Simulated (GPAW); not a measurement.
**Zn K-edge XANES of ZnCdTeSe (R3m)**

What does one-electron theory with a core hole give for the Zn K edge of ZnCdTeSe (R3m)?

Main program and level: GPAW 26.7.0; X-ray absorption from dipole matrix elements to empty bands, plane-wave PAW LDA.

This is a report of a sequence of runs, with most program output left out.

### Step 1. The starting structure

Symmetry: R3m, No. 160, trigonal system. The conventional cell has a = 4.371 Å, b = 4.371 Å, c = 21.638 Å, α = 90.00°, β = 90.00°, γ = 120.00°. Nearest to Te lie 1 Zn at 2.67 Å and 3 Cd at 2.79 Å. Cd has 1 Se at 2.67 Å and 3 Te at 2.79 Å nearest. Nearest to Se lie 3 Zn at 2.61 Å and 1 Cd at 2.67 Å. Zn has 3 Se at 2.61 Å and 1 Te at 2.67 Å nearest. Farther neighbours and most contacts between anions are not listed.

### Step 2. The field without a hole

A plain self-consistent run shows whether there is a gap, which decides the set-up of the core-hole run.

Contents of scf.py:

```python
import numpy as np
from ase import Atoms
from ase.parallel import parprint, paropen
from gpaw import GPAW, PW, FermiDirac, Mixer, MixerDif, setup_paths
from gpaw.test import gen
setup_paths.insert(0, '.')
gen('Zn', name='nch1s', xcname='LDA', corehole=(1, 0, 0), write_xml=True)
from gpaw.mpi import world
world.barrier()

atoms = Atoms('TeCdSeZn',
    cell=[[2.18542877, 1.26175789, 7.21255574],
     [-2.18542877, 1.26175789, 7.21255574],
     [0, -2.52351577, 7.21255574]],
    scaled_positions=[[0.50668633, 0.50668633, 0.50668633],
     [0.11829467, 0.11829467, 0.11829467],
     [0.994869, 0.994869, 0.994869],
     [0.63015, 0.63015, 0.63015]],
    pbc=True)
atoms.calc = calc = GPAW(legacy_gpaw=True, mode=PW(430), xc='LDA', setups={3: 'nch1s'},
    kpts={'size': (7, 7, 7), 'gamma': True}, occupations=FermiDirac(0.05),
    charge=0, mixer=Mixer(0.1, 5, 50), maxiter=150,
    convergence={'density': 0.0001}, txt='scf.txt')
energy = atoms.get_potential_energy() + calc.get_reference_energy()
ef = calc.get_fermi_level()
out = dict(energy=energy, fermi=ef, forces=atoms.get_forces().tolist())
parprint(f'all-electron energy {energy:.4f} eV, Fermi level {ef:.4f} eV')
ev = np.array([[calc.get_eigenvalues(k, s) for k in range(len(calc.get_ibz_k_points()))] for s in range(calc.get_number_of_spins())])
out['homo'], out['lumo'], out['counts'] = ev[ev < ef].max(), ev[ev > ef].min(), sorted(set((ev < ef).sum((0, 2)).tolist()))
out['filled'] = (ev[:, 0] < ef).sum(1).tolist()
import json
with paropen('out.json', 'w') as f:
    json.dump(out, f)
```

Command:

```console
$ OMP_NUM_THREADS=1 mpirun -n 4 gpaw python scf.py
```

Wall time 1.9 min (4 MPI ranks of Intel Xeon Platinum 8259CL at 2.50GHz (Skylake/Cascade Lake), shared host); peak memory 0.3 GiB; 7.5 min of CPU time.

The mesh shows no gap, so the system is treated as a metal and the core electron is put at the Fermi level (neutral cell).

### Step 3. Spectrum without a core hole, Zn atom 4

Without a hole the spectrum is the empty density of states of the right symmetry on the absorber, weighted by matrix elements. It needs only the small cell and serves as the baseline. The data set with a hole of occupation 0 only carries the core orbital.

The absorber has 3 Se at 2.61 Å and 1 Te at 2.67 Å (tetrahedral, site symmetry 3m).

Contents of xas.py:

```python
import numpy as np
from ase import Atoms
from ase.parallel import parprint, paropen
from gpaw import GPAW, PW, FermiDirac, Mixer, MixerDif, setup_paths
from gpaw.test import gen
setup_paths.insert(0, '.')
gen('Zn', name='nch1s', xcname='LDA', corehole=(1, 0, 0), write_xml=True)
from gpaw.mpi import world
world.barrier()

atoms = Atoms('TeCdSeZn',
    cell=[[2.18542877, 1.26175789, 7.21255574],
     [-2.18542877, 1.26175789, 7.21255574],
     [0, -2.52351577, 7.21255574]],
    scaled_positions=[[0.50668633, 0.50668633, 0.50668633],
     [0.11829467, 0.11829467, 0.11829467],
     [0.994869, 0.994869, 0.994869],
     [0.63015, 0.63015, 0.63015]],
    pbc=True)
atoms.calc = calc = GPAW(legacy_gpaw=True, mode=PW(430), xc='LDA', setups={3: 'nch1s'},
    kpts={'size': (9, 9, 9), 'gamma': True}, occupations=FermiDirac(0.1),
    charge=0, mixer=Mixer(0.1, 5, 50), maxiter=150,
    convergence={'density': 0.0001}, txt='scf.txt')
energy = atoms.get_potential_energy() + calc.get_reference_energy()
ef = calc.get_fermi_level()
out = dict(energy=energy, fermi=ef, forces=atoms.get_forces().tolist())
parprint(f'all-electron energy {energy:.4f} eV, Fermi level {ef:.4f} eV')
ev = np.array([[calc.get_eigenvalues(k, s) for k in range(len(calc.get_ibz_k_points()))] for s in range(calc.get_number_of_spins())])
out['homo'], out['lumo'], out['counts'] = ev[ev < ef].max(), ev[ev > ef].min(), sorted(set((ev < ef).sum((0, 2)).tolist()))
out['filled'] = (ev[:, 0] < ef).sum(1).tolist()

from ase.units import Ha
from gpaw.xas import dipole_matrix_elements
nb = int(calc.get_number_of_electrons() / 2) + 74
top, nb = nb, nb + 8 + nb // 12
nscf = calc.fixed_density(kpts={'size': (5, 5, 5), 'gamma': True}, nbands=nb,
    convergence={'bands': top, 'eigenstates': 1e-5}, maxiter=60, txt='nscf.txt')
cell = atoms.cell.array
ops = [cell.T @ U.T @ np.linalg.inv(cell.T) for U in nscf.wfs.kd.symmetry.op_scc]
E = np.arange(-25, 34, 0.1)
fwhm = np.interp(E, [4, 25], [1.67, 3.5])
Y, X, zero, highest = 0, 0, 1e9, 1e9
for spin in range(nscf.get_number_of_spins()):
    wfs = nscf.wfs
    A = dipole_matrix_elements(wfs.setups[3])
    eps = np.zeros((wfs.kd.nibzkpts, nb))
    d = np.zeros((3, A.shape[1], wfs.kd.nibzkpts, nb), complex)
    for kpt in wfs.kpt_u:
        if kpt.s == spin and 3 in kpt.P_ani:
            eps[kpt.k] = kpt.eps_n * Ha
            d[:, :, kpt.k] = (kpt.weight * wfs.nspins / 2) ** 0.5 * np.inner(A, kpt.P_ani[3])
    world.sum(eps)
    world.sum(d)
    T = np.einsum('amkn,bmkn->abkn', d, d.conj()).real
    T = sum(np.einsum('ai,ijkn,bj->abkn', R, T, R) for R in ops) / len(ops)
    empty = eps > ef
    zero, highest = min(zero, eps[empty].min()), min(highest, eps[:, top - 1].min())
    lines = [(eps, T, empty)] if spin == 0 else lines + [(eps, T, empty)]
for eps, T, empty in lines:
    f = np.einsum('aakn->akn', T).reshape(3, -1)
    x = eps.ravel() - zero
    w = np.interp(x, E, fwhm) / 2.35482
    g = np.exp(-0.5 * ((E[:, None] - x) / w) ** 2) / (w * (2 * np.pi) ** 0.5)
    Y = Y + (f * empty.ravel()) @ g.T
    X = X + (f * ~empty.ravel()) @ g.T
out.update(E=E.round(2).tolist(), xas=Y.tolist(), xes=X.tolist(), zero=zero, valid=highest - zero, nk=len(eps), nb=nb)
for i in range(0, len(E), 10):
    parprint(f'{E[i]:7.2f}', *(f'{v:10.3e}' for v in Y[:, i]))
import json
with paropen('out.json', 'w') as f:
    json.dump(out, f)
```

Command:

```console
$ OMP_NUM_THREADS=1 mpirun -n 4 gpaw python xas.py
```

It took 6.7 min on 4 MPI ranks; peak memory 0.47 GiB; 27 min of CPU time.

The Zn K spectrum, Zn atom 4, no core hole (energy from the lowest empty level; intensity scaled to a mean of 1 over the first 20 eV; polarised curves are means over the symmetry-equivalent atoms):

```
E (eV)  isotropic  ε ⊥ c  ε ∥ c
 -2.00       0.00   0.00   0.00
 -1.25       0.00   0.00   0.00
 -0.50       0.01   0.01   0.02
  0.25       0.06   0.06   0.05
  1.00       0.17   0.19   0.15
  1.75       0.34   0.32   0.38
  2.50       0.51   0.42   0.69
  3.25       0.73   0.64   0.92
  4.00       1.17   1.17   1.16
  4.75       1.61   1.69   1.44
  5.50       1.65   1.69   1.57
  6.25       1.49   1.48   1.51
  7.00       1.39   1.41   1.37
  7.75       1.30   1.33   1.25
  8.50       1.11   1.11   1.10
  9.25       1.04   1.07   0.99
 10.00       1.17   1.26   0.99
 10.75       1.32   1.46   1.06
 11.50       1.33   1.43   1.14
 12.25       1.15   1.16   1.15
 13.00       0.93   0.85   1.09
 13.75       0.81   0.69   1.06
 14.50       0.81   0.68   1.09
 15.25       0.88   0.77   1.11
 16.00       0.96   0.91   1.07
 16.75       1.01   1.04   0.97
 17.50       1.01   1.09   0.87
 18.25       0.96   1.03   0.81
 19.00       0.88   0.93   0.79
 19.75       0.83   0.85   0.79
 20.50       0.82   0.84   0.79
 21.25       0.85   0.88   0.78
 22.00       0.90   0.97   0.78
 22.75       0.96   1.04   0.80
 23.50       0.98   1.05   0.83
 24.25       0.95   0.99   0.88
 25.00       0.90   0.90   0.91
 25.75       0.87   0.83   0.95
 26.50       0.89   0.84   0.99
 27.25       0.95   0.90   1.04
 28.00       1.03   1.00   1.09
 28.75       1.07   1.05   1.11
 29.50       1.07   1.05   1.12
 30.25       1.03   0.98   1.11
 31.00       0.96   0.90   1.09
 31.75       0.90   0.82   1.05
```

Main maxima below 30 eV (height): 5.2 eV (1.68), 11.2 eV (1.35), 17.2 eV (1.02), 23.4 eV (0.98) and 29.0 eV (1.08). A K edge sees empty p states on the absorber.

The same matrix elements for filled bands give the Zn K emission of Zn atom 4 (ground-state approximation; energy from the lowest empty level, largest value 1):

```csv
E (eV),emission
-24.00,0.00
-23.25,0.00
-22.50,0.00
-21.75,0.00
-21.00,0.00
-20.25,0.00
-19.50,0.00
-18.75,0.00
-18.00,0.00
-17.25,0.00
-16.50,0.00
-15.75,0.00
-15.00,0.00
-14.25,0.02
-13.50,0.05
-12.75,0.05
-12.00,0.04
-11.25,0.03
-10.50,0.02
-9.75,0.01
-9.00,0.01
-8.25,0.02
-7.50,0.02
-6.75,0.02
-6.00,0.04
-5.25,0.10
-4.50,0.21
-3.75,0.50
-3.00,0.91
-2.25,0.94
-1.50,0.52
-0.75,0.16
0.00,0.03
0.75,0.00
1.50,0.00
2.25,0.00
3.00,0.00
```

Emission maxima: -2.6 eV (1.00).

### Step 4. Reference energy of the supercell

The photon energy needs a difference of total energies, so the cell and mesh of the coming hole run are first run without a hole.

Changes to scf.py since step 2:

```diff
@@ -10,13 +10,21 @@
 
-atoms = Atoms('TeCdSeZn',
-    cell=[[2.18542877, 1.26175789, 7.21255574],
-     [-2.18542877, 1.26175789, 7.21255574],
-     [0, -2.52351577, 7.21255574]],
-    scaled_positions=[[0.50668633, 0.50668633, 0.50668633],
-     [0.11829467, 0.11829467, 0.11829467],
-     [0.994869, 0.994869, 0.994869],
-     [0.63015, 0.63015, 0.63015]],
+atoms = Atoms('Te3Cd3Se3Zn3',
+    cell=[[0, 7.57054732, 0],
+     [6.5562863, 3.78527366, 0],
+     [-2.18542877, -1.26175789, -7.21255574]],
+    scaled_positions=[[0, 0.49331367, 0.47994101],
+     [0.33333333, 0.826647, 0.47994101],
+     [0.66666667, 0.15998034, 0.47994101],
+     [0, 0.88170533, 0.64511599],
+     [0.33333333, 0.21503866, 0.64511599],
+     [0.66666667, 0.548372, 0.64511599],
+     [0, 0.005131, 0.015393],
+     [0.33333333, 0.33846433, 0.015393],
+     [0.66666667, 0.67179767, 0.015393],
+     [0, 0.36985, 0.10955],
+     [0.33333333, 0.70318333, 0.10955],
+     [0.66666667, 0.03651667, 0.10955]],
     pbc=True)
-atoms.calc = calc = GPAW(legacy_gpaw=True, mode=PW(430), xc='LDA', setups={3: 'nch1s'},
-    kpts={'size': (7, 7, 7), 'gamma': True}, occupations=FermiDirac(0.05),
+atoms.calc = calc = GPAW(legacy_gpaw=True, mode=PW(430), xc='LDA', setups={9: 'nch1s'},
+    kpts={'size': (3, 3, 3), 'gamma': True}, occupations=FermiDirac(0.1),
     charge=0, mixer=Mixer(0.1, 5, 50), maxiter=150,
```

Command:

```console
$ OMP_NUM_THREADS=1 mpirun -n 4 gpaw python scf.py
```

It took 99 s on 4 MPI ranks; peak memory 0.36 GiB; 6.6 min of CPU time.

Reference energy: -1354475.024 eV with the cores included.

### Step 5. Spectrum with XCH, Zn atom 4

The holes are 7.6 Å apart. In GPAW the data set carries the hole's charge, so charge=0 means a charged cell and charge=-1 a neutral one. The excited electron is kept in the cell, where it fills the lowest empty states and screens the hole. After the field has converged, empty bands are computed with the density fixed and the dipole matrix elements are summed.

Contents of xas.py:

```python
import numpy as np
from ase import Atoms
from ase.parallel import parprint, paropen
from gpaw import GPAW, PW, FermiDirac, Mixer, MixerDif, setup_paths
from gpaw.test import gen
setup_paths.insert(0, '.')
gen('Zn', name='fch1s', xcname='LDA', corehole=(1, 0, 1), write_xml=True)
from gpaw.mpi import world
world.barrier()

atoms = Atoms('Te3Cd3Se3Zn3',
    cell=[[0, 7.57054732, 0],
     [6.5562863, 3.78527366, 0],
     [-2.18542877, -1.26175789, -7.21255574]],
    scaled_positions=[[0, 0.49331367, 0.47994101],
     [0.33333333, 0.826647, 0.47994101],
     [0.66666667, 0.15998034, 0.47994101],
     [0, 0.88170533, 0.64511599],
     [0.33333333, 0.21503866, 0.64511599],
     [0.66666667, 0.548372, 0.64511599],
     [0, 0.005131, 0.015393],
     [0.33333333, 0.33846433, 0.015393],
     [0.66666667, 0.67179767, 0.015393],
     [0, 0.36985, 0.10955],
     [0.33333333, 0.70318333, 0.10955],
     [0.66666667, 0.03651667, 0.10955]],
    pbc=True)
atoms.calc = calc = GPAW(legacy_gpaw=True, mode=PW(430), xc='LDA', setups={9: 'fch1s'},
    kpts={'size': (3, 3, 3), 'gamma': True}, occupations=FermiDirac(0.1),
    charge=-1, mixer=Mixer(0.1, 5, 50), maxiter=150,
    convergence={'density': 0.0001}, txt='scf.txt')
energy = atoms.get_potential_energy() + calc.get_reference_energy()
ef = calc.get_fermi_level()
out = dict(energy=energy, fermi=ef, forces=atoms.get_forces().tolist())
parprint(f'all-electron energy {energy:.4f} eV, Fermi level {ef:.4f} eV')
ev = np.array([[calc.get_eigenvalues(k, s) for k in range(len(calc.get_ibz_k_points()))] for s in range(calc.get_number_of_spins())])
out['homo'], out['lumo'], out['counts'] = ev[ev < ef].max(), ev[ev > ef].min(), sorted(set((ev < ef).sum((0, 2)).tolist()))
out['filled'] = (ev[:, 0] < ef).sum(1).tolist()

from ase.units import Ha
from gpaw.xas import dipole_matrix_elements
nb = int(calc.get_number_of_electrons() / 2) + 215
top, nb = nb, nb + 8 + nb // 12
nscf = calc.fixed_density(kpts={'size': (3, 3, 3), 'gamma': True}, nbands=nb,
    convergence={'bands': top, 'eigenstates': 1e-5}, maxiter=60, txt='nscf.txt')
cell = atoms.cell.array
ops = [cell.T @ U.T @ np.linalg.inv(cell.T) for U in nscf.wfs.kd.symmetry.op_scc]
E = np.arange(-6, 34, 0.1)
fwhm = np.interp(E, [4, 25], [1.67, 3.5])
Y, X, zero, highest = 0, 0, 1e9, 1e9
for spin in range(nscf.get_number_of_spins()):
    wfs = nscf.wfs
    A = dipole_matrix_elements(wfs.setups[9])
    eps = np.zeros((wfs.kd.nibzkpts, nb))
    d = np.zeros((3, A.shape[1], wfs.kd.nibzkpts, nb), complex)
    for kpt in wfs.kpt_u:
        if kpt.s == spin and 9 in kpt.P_ani:
            eps[kpt.k] = kpt.eps_n * Ha
            d[:, :, kpt.k] = (kpt.weight * wfs.nspins / 2) ** 0.5 * np.inner(A, kpt.P_ani[9])
    world.sum(eps)
    world.sum(d)
    T = np.einsum('amkn,bmkn->abkn', d, d.conj()).real
    T = sum(np.einsum('ai,ijkn,bj->abkn', R, T, R) for R in ops) / len(ops)
    empty = eps > ef
    zero, highest = min(zero, eps[empty].min()), min(highest, eps[:, top - 1].min())
    lines = [(eps, T, empty)] if spin == 0 else lines + [(eps, T, empty)]
for eps, T, empty in lines:
    f = np.einsum('aakn->akn', T).reshape(3, -1)
    x = eps.ravel() - zero
    w = np.interp(x, E, fwhm) / 2.35482
    g = np.exp(-0.5 * ((E[:, None] - x) / w) ** 2) / (w * (2 * np.pi) ** 0.5)
    Y = Y + (f * empty.ravel()) @ g.T
    X = X + (f * ~empty.ravel()) @ g.T
out.update(E=E.round(2).tolist(), xas=Y.tolist(), xes=X.tolist(), zero=zero, valid=highest - zero, nk=len(eps), nb=nb)
for i in range(0, len(E), 10):
    parprint(f'{E[i]:7.2f}', *(f'{v:10.3e}' for v in Y[:, i]))
import json
with paropen('out.json', 'w') as f:
    json.dump(out, f)
```

Command:

```console
$ OMP_NUM_THREADS=1 mpirun -n 4 gpaw python xas.py
```

Elapsed: 5.8 min, on 4 MPI ranks; peak memory 0.66 GiB; 23 min of CPU time.

The Zn K spectrum, Zn atom 4, excited-electron core hole (neutral cell) (energy from the lowest empty level; intensity scaled to a mean of 1 over the first 20 eV; polarised curves are means over the symmetry-equivalent atoms):

| E (eV) | isotropic | ε ⊥ c | ε ∥ c |
| --- | --- | --- | --- |
| -2.00 | 0.00 | 0.00 | 0.00 |
| -1.25 | 0.01 | 0.01 | 0.01 |
| -0.50 | 0.07 | 0.08 | 0.06 |
| 0.25 | 0.30 | 0.32 | 0.27 |
| 1.00 | 0.70 | 0.65 | 0.80 |
| 1.75 | 1.08 | 0.93 | 1.39 |
| 2.50 | 1.49 | 1.45 | 1.57 |
| 3.25 | 1.96 | 2.07 | 1.73 |
| 4.00 | 2.03 | 2.15 | 1.79 |
| 4.75 | 1.58 | 1.61 | 1.51 |
| 5.50 | 1.21 | 1.19 | 1.25 |
| 6.25 | 1.07 | 1.08 | 1.07 |
| 7.00 | 0.97 | 0.99 | 0.93 |
| 7.75 | 0.91 | 0.93 | 0.87 |
| 8.50 | 0.99 | 1.05 | 0.87 |
| 9.25 | 1.11 | 1.22 | 0.90 |
| 10.00 | 1.12 | 1.20 | 0.96 |
| 10.75 | 0.97 | 0.96 | 0.97 |
| 11.50 | 0.78 | 0.71 | 0.93 |
| 12.25 | 0.70 | 0.59 | 0.90 |
| 13.00 | 0.71 | 0.60 | 0.91 |
| 13.75 | 0.74 | 0.66 | 0.90 |
| 14.50 | 0.78 | 0.74 | 0.86 |
| 15.25 | 0.82 | 0.82 | 0.81 |
| 16.00 | 0.83 | 0.86 | 0.77 |
| 16.75 | 0.81 | 0.86 | 0.73 |
| 17.50 | 0.79 | 0.84 | 0.69 |
| 18.25 | 0.77 | 0.82 | 0.65 |
| 19.00 | 0.74 | 0.80 | 0.64 |
| 19.75 | 0.74 | 0.78 | 0.66 |
| 20.50 | 0.76 | 0.80 | 0.69 |
| 21.25 | 0.80 | 0.84 | 0.74 |
| 22.00 | 0.84 | 0.87 | 0.78 |
| 22.75 | 0.84 | 0.86 | 0.81 |
| 23.50 | 0.82 | 0.83 | 0.81 |
| 24.25 | 0.80 | 0.79 | 0.81 |
| 25.00 | 0.79 | 0.76 | 0.84 |
| 25.75 | 0.81 | 0.77 | 0.91 |
| 26.50 | 0.87 | 0.81 | 0.99 |
| 27.25 | 0.93 | 0.87 | 1.04 |
| 28.00 | 0.94 | 0.90 | 1.03 |
| 28.75 | 0.91 | 0.87 | 0.98 |
| 29.50 | 0.83 | 0.79 | 0.90 |
| 30.25 | 0.76 | 0.72 | 0.84 |
| 31.00 | 0.72 | 0.68 | 0.82 |
| 31.75 | 0.73 | 0.69 | 0.82 |

Main maxima below 30 eV (height): 3.8 eV (2.07), 9.6 eV (1.14), 16.0 eV (0.83), 22.6 eV (0.84) and 27.8 eV (0.94). 

The total-energy difference is 9672.51 eV. One term is added: -30.82 eV, since the hole is spin-paired here and a spin-polarised one costs that much less in the free atom (computed apart). The photon energy is then 9641.69 eV. The tabulated edge of the element is 9659 eV. The functional leaves an error in such absolute values: in the free atom LDA prices this hole 19.1 eV below PBE (computed apart), and PBE is itself good to a few eV.

### Step 6. What the core hole does

Both curves are counted from their own zero, so only the shift of weight within the empty states shows.

```
E (eV)  no hole   XCH
  -2.0     0.00  0.00
  -1.0     0.00  0.02
   0.0     0.04  0.20
   1.0     0.17  0.70
   2.0     0.40  1.21
   3.0     0.64  1.82
   4.0     1.17  2.03
   5.0     1.67  1.42
   6.0     1.54  1.11
   7.0     1.39  0.97
   8.0     1.24  0.92
   9.0     1.04  1.08
  10.0     1.17  1.12
  11.0     1.35  0.90
  12.0     1.23  0.71
  13.0     0.93  0.71
  14.0     0.80  0.76
  15.0     0.86  0.81
  16.0     0.96  0.83
  17.0     1.02  0.81
  18.0     0.98  0.77
  19.0     0.88  0.74
  20.0     0.82  0.74
  21.0     0.84  0.79
  22.0     0.90  0.84
  23.0     0.97  0.84
  24.0     0.97  0.81
  25.0     0.90  0.79
  26.0     0.87  0.83
  27.0     0.93  0.91
  28.0     1.03  0.94
  29.0     1.08  0.88
  30.0     1.04  0.78
  31.0     0.96  0.72
  32.0     0.88  0.74
```

With each curve scaled to its own mean, the area from −2 to 6 eV with the hole is 8.0 against 4.9, and the centre of weight from −1 to 20 eV moves by -1.5 eV: the hole pulls the absorber's empty states down.

### Step 7. Outcome

```json
{"absorber and edge": "Zn K, atom 4 of the ground-state input (counted from 1)", "surroundings": "3 Se at 2.61 Å and 1 Te at 2.67 Å (tetrahedral, site symmetry 3m)", "highest intensity below 24 eV": "3.8 eV above the zero, height 2.07", "photon energy of the zero, with the added terms": "9641.7 eV (raw 9672.5 eV; LDA puts this hole about 19 eV below PBE, itself good to a few eV)"}
```

In words: The Zn K edge of atom 4, with 3 Se at 2.61 Å and 1 Te at 2.67 Å (tetrahedral, site symmetry 3m), has its highest intensity of the first 24 eV at 3.8 eV above the zero, near 9645 eV in photon energy (LDA puts this hole about 19 eV below PBE, itself good to a few eV), 2.1 times the mean level of the first 20 eV (Gaussian full width 1.67 eV up to 4 eV, rising linearly to 3.5 eV at 25 eV). With each curve scaled to its own mean, the area from −2 to 6 eV with the hole is 8.0 against 4.9, and the centre of weight from −1 to 20 eV moves by -1.5 eV: the hole pulls the absorber's empty states down. At the Zn K edge of atom 4 polarisation matters most near 1.8 eV, where the curves differ by 0.5 on this scale. 1 further run of this session is left out of this account as redundant. The script folds with a Gaussian, whereas the core hole's own line is a Lorentzian, so the onset is too steep and the first peak too high. The unit cell's mesh shows no gap over 0.35 eV. That is right for a metallic compound; for a small-gap or correlated insulator it would be the fault of the functional or of the assumed magnetic order, and the hole would be screened too well. The mesh is coarse (0.33 Å⁻¹ between points), so small maxima may be mesh ripples. The structure is a computed Materials Project entry and may be a hypothetical form.

[Logs are printed without paths, hosts, clocks, repeated set-up lines and the standing remarks that a program may print on its own settings, such as how far it seeks lower states.]

[Hosts, paths, dates, database ids (printed as entryN), source tags and the programs' standing remarks are cut or masked in the printed files.]

[Lists of maxima count a maximum above −3 eV only where it reaches 4 % of the highest in the window and stands out from its surroundings by 2 % of it (1.5 % where it reaches 55 %); shoulders and weaker maxima are passed over, and of the rest the first, up to two pre-edge ones and the few strongest are named.]
